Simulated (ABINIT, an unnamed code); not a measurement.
Planning a run of ABINIT 10.8.3.22 (patched build) on RbCaH3 (Pm-3m). The input:

```
acell 3*1.0 Angstrom
rprim 
  4.547000000000 0.000000000000 0.000000000000
  0.000000000000 4.547000000000 0.000000000000
  0.000000000000 0.000000000000 4.547000000000
ntypat 3
znucl 37 20 1
natom 5
typat 1 2 3 3 3
xred 
  0.000000000000 0.000000000000 0.000000000000
  0.500000000000 0.500000000000 0.500000000000
  0.000000000000 0.500000000000 0.500000000000
  0.500000000000 0.000000000000 0.500000000000
  0.500000000000 0.500000000000 0.000000000000
pp_dirpath "pseudos"
pseudos "Rb.upf, Ca.upf, H.upf"
ecut 31
ngkpt 4 4 4
nshiftk 1
shiftk 0 0 0
kptopt 1
chksymbreak 0
nband 17
occopt 1
tolvrs 1e-10
nstep 60
prtwf 0
optforces 0
optstress 0
indata_prefix "in"
outdata_prefix "out"
tmpdata_prefix "tmp"
```

```sh
abinit run.abi > log
```

How long will it take on 1 MPI rank of Arm Neoverse N1, shared host, and how much memory?

It took 39 s; on shared hardware allow 19 s to 77 s. Peak host memory was 0.08 GiB.

[Paths, hosts, dates, memory and timing lines, banners, echoed tables and standing remarks are left out of the program output.]

[Logs are printed without paths, hosts, clocks, repeated set-up lines and the standing remarks that a program may print on its own settings, such as how far it seeks lower states.]

[Runs of the session that timed out or met a known fault of the program may be left out.]

[Hosts, paths, dates, database ids (printed as entryN), source tags and the programs' standing remarks are cut or masked in the printed files.]

[G0W0 gaps are taken among the corrected bands and points alone; a level outside them can change the order at an edge.]

[Where the unnamed code stands beside ABINIT at settings called matched, ABINIT's density can come from a denser mesh and the files from another edition; pairs whose starting gaps differed by over 0.03 eV were left out, so agreement reads better than it is.]
